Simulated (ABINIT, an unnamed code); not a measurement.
# CsI (Pm-3m): zone-centre phonons, part 2 of 3

Aim: the zone-centre modes of CsI (Pm-3m).

ABINIT 10.8.3; DFT LDA, scalar-relativistic, plane waves, PseudoDojo norm-conserving pseudopotentials.

So far. Step 5 (Zone-centre response): The acoustic modes at Γ come out as far as 0.1 cm⁻¹ from zero, where they should vanish, a small numerical error; the Born charges miss their sum rule by 0.0047 e, which is good. The relaxed cell has a = 4.401 Å (conventional setting).

## (6) Zone-centre analysis

anaddb reads the merged derivatives, imposes the acoustic sum rule and charge neutrality, and adds the LO-TO term along chosen directions.

anaddb.abi reads:

```
ddb_filepath "gamma_DDB"
output_file "anaddb.abo"
outdata_prefix "anaddb"
asr 1
chneut 1
enunit 2
eivec 1
nph1l 1
qph1l 0.0 0.0 0.0 1.0
dieflag 1
nph2l 3
qph2l 
    1.0 0.0 0.0 0.0
    0.0 0.0 1.0 0.0
    1.0 1.0 1.0 0.0
```

mrgddb.in reads:

```
gamma_DDB
merged
2
dfpt_gammao_DS2_DDB
gso_DDB
```

On the command line:

```sh
> mrgddb < mrgddb.in > mrgddb.log
> OMP_NUM_THREADS=1 anaddb anaddb.abi > anaddb.log
```

anaddb.abo, the main output file:

```text
[banners, grids, parts of the stress and lines that vanish by symmetry left out]
-outvars_anaddb: echo values of input variables ----------------------

 Flags :
[...]
Dielectric Tensor and Effective Charges
[...]
Effective charge tensors after
[...]
Phonon wavevector (reduced coordinates) :  0.00000  0.00000  0.00000
 Phonon energies in Hartree :
[...]
Phonon energies in meV     :
-  0.000000E+00  0.000000E+00  0.000000E+00  8.484083E+00  8.484083E+00
-  8.484083E+00
 Phonon frequencies in cm-1    :
-  0.000000E+00  0.000000E+00  0.000000E+00  6.842875E+01  6.842875E+01
-  6.842875E+01
 Phonon frequencies in Thz     :
-  0.000000E+00  0.000000E+00  0.000000E+00  2.051442E+00  2.051442E+00
-  2.051442E+00
 Phonon energies in Kelvin  :
-  0.000000E+00  0.000000E+00  0.000000E+00  9.845370E+01  9.845370E+01
-  9.845370E+01
[...]
-  1  0.00000000E+00  0.00000000E+00 -1.45308951E-03
-     0.00000000E+00  0.00000000E+00  0.00000000E+00
-  2  0.00000000E+00  0.00000000E+00 -1.45308768E-03
-     0.00000000E+00  0.00000000E+00  0.00000000E+00
[...]
-  1  0.00000000E+00 -1.45308951E-03  0.00000000E+00
-     0.00000000E+00  0.00000000E+00  0.00000000E+00
-  2  0.00000000E+00 -1.45308768E-03  0.00000000E+00
-     0.00000000E+00  0.00000000E+00  0.00000000E+00
[...]
-  1  1.45308951E-03  0.00000000E+00  0.00000000E+00
-     0.00000000E+00  0.00000000E+00  0.00000000E+00
-  2  1.45308768E-03  0.00000000E+00  0.00000000E+00
-     0.00000000E+00  0.00000000E+00  0.00000000E+00
[...]
-  1  0.00000000E+00  0.00000000E+00  1.41990379E-03
-     0.00000000E+00  0.00000000E+00  0.00000000E+00
-  2  0.00000000E+00  0.00000000E+00 -1.48704897E-03
-     0.00000000E+00  0.00000000E+00  0.00000000E+00
[...]
-  1  0.00000000E+00 -1.41990379E-03  0.00000000E+00
-     0.00000000E+00  0.00000000E+00  0.00000000E+00
-  2  0.00000000E+00  1.48704897E-03  0.00000000E+00
-     0.00000000E+00  0.00000000E+00  0.00000000E+00
[...]
-  1  1.41990379E-03  0.00000000E+00  0.00000000E+00
-     0.00000000E+00  0.00000000E+00  0.00000000E+00
-  2 -1.48704897E-03  0.00000000E+00  0.00000000E+00
-     0.00000000E+00  0.00000000E+00  0.00000000E+00
[...]
-     1         -0.000000     0.000000    -0.000001     0.000001
-     2          0.000000    -0.000001    -0.000000     0.000001
-     3          0.000001     0.000000     0.000000     0.000001
-     4         -0.000000     0.000003     1.858702     1.858702
-     5          0.000000    -1.858702     0.000003     1.858702
-     6          1.858702     0.000000    -0.000000     1.858702
[...]
-   1     Real    0.0000E+00  0.0000E+00  0.0000E+00  0.0000E+00  0.0000E+00  0.0000E+00  0.0000E+00
[...]
-   2     Real    0.0000E+00  0.0000E+00  0.0000E+00  0.0000E+00  0.0000E+00  0.0000E+00  0.0000E+00
[...]
-   3     Real    0.0000E+00  0.0000E+00  0.0000E+00  0.0000E+00  0.0000E+00  0.0000E+00  0.0000E+00
[...]
-   4     Real    0.0000E+00  0.0000E+00  1.4605E-05  0.0000E+00  0.0000E+00  2.5086E-11  1.4605E-05
[...]
-   5     Real    0.0000E+00  1.4605E-05  0.0000E+00 -3.3733E-12  0.0000E+00 -2.5086E-11  1.4605E-05
[...]
-   6     Real    1.4605E-05  0.0000E+00  0.0000E+00  3.3733E-12  0.0000E+00  0.0000E+00  1.4605E-05
[...]
Phonon at Gamma, with non-analyticity in the
[...]
Phonon energies in Hartree :
[...]
Phonon energies in meV     :
-  0.000000E+00  0.000000E+00  0.000000E+00  8.484083E+00  8.484083E+00
-  1.165307E+01
 Phonon frequencies in cm-1    :
-  0.000000E+00  0.000000E+00  0.000000E+00  6.842875E+01  6.842875E+01
-  9.398837E+01
 Phonon frequencies in Thz     :
-  0.000000E+00  0.000000E+00  0.000000E+00  2.051442E+00  2.051442E+00
-  2.817700E+00
 Phonon energies in Kelvin  :
-  0.000000E+00  0.000000E+00  0.000000E+00  9.845370E+01  9.845370E+01
-  1.352283E+02
[...]
-  1  0.00000000E+00  0.00000000E+00 -1.45308951E-03
-     0.00000000E+00  0.00000000E+00  0.00000000E+00
-  2  0.00000000E+00  0.00000000E+00 -1.45308768E-03
-     0.00000000E+00  0.00000000E+00  0.00000000E+00
[...]
Phonon at Gamma, with non-analyticity in the
[...]
Phonon energies in Hartree :
[...]
Phonon energies in meV     :
-  0.000000E+00  0.000000E+00  0.000000E+00  8.484083E+00  8.484083E+00
-  1.165307E+01
 Phonon frequencies in cm-1    :
-  0.000000E+00  0.000000E+00  0.000000E+00  6.842875E+01  6.842875E+01
-  9.398837E+01
 Phonon frequencies in Thz     :
-  0.000000E+00  0.000000E+00  0.000000E+00  2.051442E+00  2.051442E+00
-  2.817700E+00
 Phonon energies in Kelvin  :
-  0.000000E+00  0.000000E+00  0.000000E+00  9.845370E+01  9.845370E+01
-  1.352283E+02
[...]
Phonon at Gamma, with non-analyticity in the
[...]
Phonon energies in Hartree :
[...]
Phonon energies in meV     :
-  0.000000E+00  0.000000E+00  0.000000E+00  8.484083E+00  8.484083E+00
-  1.165307E+01
 Phonon frequencies in cm-1    :
-  0.000000E+00  0.000000E+00  0.000000E+00  6.842875E+01  6.842875E+01
-  9.398837E+01
 Phonon frequencies in Thz     :
-  0.000000E+00  0.000000E+00  0.000000E+00  2.051442E+00  2.051442E+00
-  2.817700E+00
 Phonon energies in Kelvin  :
-  0.000000E+00  0.000000E+00  0.000000E+00  9.845370E+01  9.845370E+01
-  1.352283E+02
[...]
-  1  1.59647950E-06 -1.45308065E-03 -4.77350905E-06
-     0.00000000E+00  0.00000000E+00  0.00000000E+00
-  2  1.59619080E-06 -1.45307911E-03 -4.77378974E-06
-     0.00000000E+00  0.00000000E+00  0.00000000E+00
[...]
-  1  1.45308801E-03  1.59227652E-06  1.19645057E-06
-     0.00000000E+00  0.00000000E+00  0.00000000E+00
-  2  1.45308647E-03  1.59256113E-06  1.19673568E-06
-     0.00000000E+00  0.00000000E+00  0.00000000E+00
[...]
-  1  1.45370370E-04  9.23414199E-04 -1.06878457E-03
-     0.00000000E+00  0.00000000E+00  0.00000000E+00
-  2 -1.52244723E-04 -9.67081108E-04  1.11932583E-03
-     0.00000000E+00  0.00000000E+00  0.00000000E+00
[...]
-  1  1.15019649E-03 -7.00992681E-04 -4.49203814E-04
-     0.00000000E+00  0.00000000E+00  0.00000000E+00
-  2 -1.20458761E-03  7.34141601E-04  4.70446006E-04
-     0.00000000E+00  0.00000000E+00  0.00000000E+00
[...]
Direction                     Dielectric constant
[...]
0.00000   0.00000   1.00000      6.98605001
   1.00000   1.00000   1.00000      6.98605001
-
```

This step gave:

- mean static dielectric constant: 6.986
- highest mode moved by the LO-TO term: 93.99 cm⁻¹

No LO-TO term; unit eigenvectors of the mass-weighted matrix, from anaddb's displacements. Modes at Γ, with each element's share of the kinetic energy:

```csv
mode,frequency (cm⁻¹),symmetry,Cs %,I %
1,0.0,acoustic,51,49
2,0.0,acoustic,51,49
3,0.0,acoustic,51,49
4,68.4,T1u,49,51
5,68.4,T1u,49,51
6,68.4,T1u,49,51
```

Displacements in mode 4 (68.4 cm⁻¹), the largest set to 1:
```
Cs1  0.00  0.00  0.95
I2   0.00  0.00 -1.00
```

Trace of the oscillator strength, degenerate modes summed. Lines of the infrared spectrum (strongest = 100):

```csv
position (cm⁻¹),lines merged,"IR intensity, relative"
68,3,100
```

Static dielectric tensor (ions relaxed, fixed cell):

```
6.99 0.00 0.00
0.00 6.99 0.00
0.00 0.00 6.99
```

The rule moves no optical mode by more than 0.1 cm⁻¹.

## (7) Sum rules set otherwise (asr 0)

Without the rule the raw error of the acoustic modes shows.

Changes to anaddb.abi since step 6:

```diff
@@ -3,4 +3,4 @@
 outdata_prefix "anaddb"
-asr 1
-chneut 1
+asr 0
+chneut 0
 enunit 2
```

mrgddb.in is that of step 6.

anaddb.abo, the main output file:

```text
[banners, grids, parts of the stress and lines that vanish by symmetry left out]
-outvars_anaddb: echo values of input variables ----------------------

 Flags :
[...]
Dielectric Tensor and Effective Charges
[...]
Effective charge tensors after
[...]
Phonon wavevector (reduced coordinates) :  0.00000  0.00000  0.00000
 Phonon energies in Hartree :
[...]
Phonon energies in meV     :
- -1.050386E-02 -1.050380E-02 -1.050361E-02  8.484076E+00  8.484076E+00
-  8.484076E+00
 Phonon frequencies in cm-1    :
- -8.471937E-02 -8.471885E-02 -8.471729E-02  6.842869E+01  6.842869E+01
-  6.842869E+01
 Phonon frequencies in Thz     :
- -2.539823E-03 -2.539807E-03 -2.539761E-03  2.051441E+00  2.051441E+00
-  2.051441E+00
 Phonon energies in Kelvin  :
- -1.218923E-01 -1.218915E-01 -1.218893E-01  9.845362E+01  9.845362E+01
-  9.845362E+01
[...]
-  1  0.00000000E+00  0.00000000E+00  1.45308618E-03
-     0.00000000E+00  0.00000000E+00  0.00000000E+00
-  2  0.00000000E+00  0.00000000E+00  1.45309118E-03
-     0.00000000E+00  0.00000000E+00  0.00000000E+00
[...]
-  1  0.00000000E+00  1.45308618E-03  0.00000000E+00
-     0.00000000E+00  0.00000000E+00  0.00000000E+00
-  2  0.00000000E+00  1.45309118E-03  0.00000000E+00
-     0.00000000E+00  0.00000000E+00  0.00000000E+00
[...]
-  1  1.45308618E-03  0.00000000E+00  0.00000000E+00
-     0.00000000E+00  0.00000000E+00  0.00000000E+00
-  2  1.45309118E-03  0.00000000E+00  0.00000000E+00
-     0.00000000E+00  0.00000000E+00  0.00000000E+00
[...]
-  1  0.00000000E+00  0.00000000E+00  1.41990720E-03
-     0.00000000E+00  0.00000000E+00  0.00000000E+00
-  2  0.00000000E+00  0.00000000E+00 -1.48704556E-03
-     0.00000000E+00  0.00000000E+00  0.00000000E+00
[...]
-  1  0.00000000E+00  1.41990720E-03  0.00000000E+00
-     0.00000000E+00  0.00000000E+00  0.00000000E+00
-  2  0.00000000E+00 -1.48704556E-03  0.00000000E+00
-     0.00000000E+00  0.00000000E+00  0.00000000E+00
[...]
-  1  1.41990720E-03  0.00000000E+00  0.00000000E+00
-     0.00000000E+00  0.00000000E+00  0.00000000E+00
-  2 -1.48704556E-03  0.00000000E+00  0.00000000E+00
-     0.00000000E+00  0.00000000E+00  0.00000000E+00
[...]
-     1         -0.000000    -0.000000     0.003343     0.003343
-     2          0.000000     0.003343     0.000000     0.003343
-     3          0.003343    -0.000000    -0.000000     0.003343
-     4         -0.000000    -0.000000     1.858625     1.858625
-     5          0.000000     1.858625     0.000000     1.858625
-     6          1.858625    -0.000000     0.000000     1.858625
[...]
-   1     Real    0.0000E+00  0.0000E+00  4.7185E-11  0.0000E+00  0.0000E+00  0.0000E+00  4.7185E-11
[...]
-   2     Real    0.0000E+00  4.7185E-11  0.0000E+00  0.0000E+00  0.0000E+00  0.0000E+00  4.7185E-11
[...]
-   3     Real    4.7185E-11  0.0000E+00  0.0000E+00  0.0000E+00  0.0000E+00  0.0000E+00  4.7185E-11
[...]
-   4     Real    0.0000E+00  0.0000E+00  1.4604E-05  0.0000E+00  0.0000E+00  0.0000E+00  1.4604E-05
[...]
-   5     Real    0.0000E+00  1.4604E-05  0.0000E+00  8.5508E-13  0.0000E+00  0.0000E+00  1.4604E-05
[...]
-   6     Real    1.4604E-05  0.0000E+00  0.0000E+00 -8.5508E-13  0.0000E+00  0.0000E+00  1.4604E-05
[...]
Phonon at Gamma, with non-analyticity in the
[...]
Phonon energies in Hartree :
[...]
Phonon energies in meV     :
- -1.050386E-02 -1.050380E-02 -1.018501E-03  8.484076E+00  8.484076E+00
-  1.165284E+01
 Phonon frequencies in cm-1    :
- -8.471937E-02 -8.471885E-02 -8.214764E-03  6.842869E+01  6.842869E+01
-  9.398653E+01
 Phonon frequencies in Thz     :
- -2.539823E-03 -2.539807E-03 -2.462724E-04  2.051441E+00  2.051441E+00
-  2.817645E+00
 Phonon energies in Kelvin  :
- -1.218923E-01 -1.218915E-01 -1.181921E-02  9.845362E+01  9.845362E+01
-  1.352256E+02
[...]
-  1  0.00000000E+00  0.00000000E+00  1.45308618E-03
-     0.00000000E+00  0.00000000E+00  0.00000000E+00
-  2  0.00000000E+00  0.00000000E+00  1.45309118E-03
-     0.00000000E+00  0.00000000E+00  0.00000000E+00
[...]
Phonon at Gamma, with non-analyticity in the
[...]
Phonon energies in Hartree :
[...]
Phonon energies in meV     :
- -1.050380E-02 -1.050361E-02 -1.021156E-03  8.484076E+00  8.484076E+00
-  1.165284E+01
 Phonon frequencies in cm-1    :
- -8.471885E-02 -8.471729E-02 -8.236181E-03  6.842869E+01  6.842869E+01
-  9.398653E+01
 Phonon frequencies in Thz     :
- -2.539807E-03 -2.539761E-03 -2.469145E-04  2.051441E+00  2.051441E+00
-  2.817645E+00
 Phonon energies in Kelvin  :
- -1.218915E-01 -1.218893E-01 -1.185003E-02  9.845362E+01  9.845362E+01
-  1.352256E+02
[...]
Phonon at Gamma, with non-analyticity in the
[...]
Phonon energies in Hartree :
[...]
Phonon energies in meV     :
- -1.050383E-02 -1.050368E-02 -1.020051E-03  8.484076E+00  8.484076E+00
-  1.165284E+01
 Phonon frequencies in cm-1    :
- -8.471913E-02 -8.471788E-02 -8.227264E-03  6.842869E+01  6.842869E+01
-  9.398653E+01
 Phonon frequencies in Thz     :
- -2.539816E-03 -2.539778E-03 -2.466472E-04  2.051441E+00  2.051441E+00
-  2.817645E+00
 Phonon energies in Kelvin  :
- -1.218919E-01 -1.218901E-01 -1.183720E-02  9.845362E+01  9.845362E+01
-  1.352256E+02
[...]
-  1  1.17770710E-03 -7.13196693E-04 -4.64559897E-04
-     0.00000000E+00  0.00000000E+00  0.00000000E+00
-  2  1.17771112E-03 -7.13199174E-04 -4.64561523E-04
-     0.00000000E+00  0.00000000E+00  0.00000000E+00
[...]
-  1  8.38271194E-04  8.38240012E-04  8.38229618E-04
-     0.00000000E+00  0.00000000E+00  0.00000000E+00
-  2  8.39691731E-04  8.39660549E-04  8.39650155E-04
-     0.00000000E+00  0.00000000E+00  0.00000000E+00
[...]
-  1  1.45377284E-04  9.23412416E-04 -1.06878970E-03
-     0.00000000E+00  0.00000000E+00  0.00000000E+00
-  2 -1.52251249E-04 -9.67074699E-04  1.11932595E-03
-     0.00000000E+00  0.00000000E+00  0.00000000E+00
[...]
-  1  1.15019843E-03 -7.00999636E-04 -4.49198793E-04
-     0.00000000E+00  0.00000000E+00  0.00000000E+00
-  2 -1.20458397E-03  7.34145437E-04  4.70438538E-04
-     0.00000000E+00  0.00000000E+00  0.00000000E+00
[...]
Direction                     Dielectric constant
[...]
0.00000   0.00000   1.00000      6.98578748
   1.00000   1.00000   1.00000      6.98578748
-
```

Zone-centre frequencies as printed; negative means imaginary. Modes:

```csv
mode,frequency (cm⁻¹)
1,-0.08
2,-0.08
3,-0.08
4,68.43
5,68.43
6,68.43
```

[end of part 2 of 3]

[Host names and launcher messages were left out of these logs when they were recorded.]

[Logs are printed without paths, hosts, clocks, repeated set-up lines and the standing remarks that a program may print on its own settings, such as how far it seeks lower states.]

[Hosts, paths, dates, database ids (printed as entryN), source tags and the programs' standing remarks are cut or masked in the printed files.]
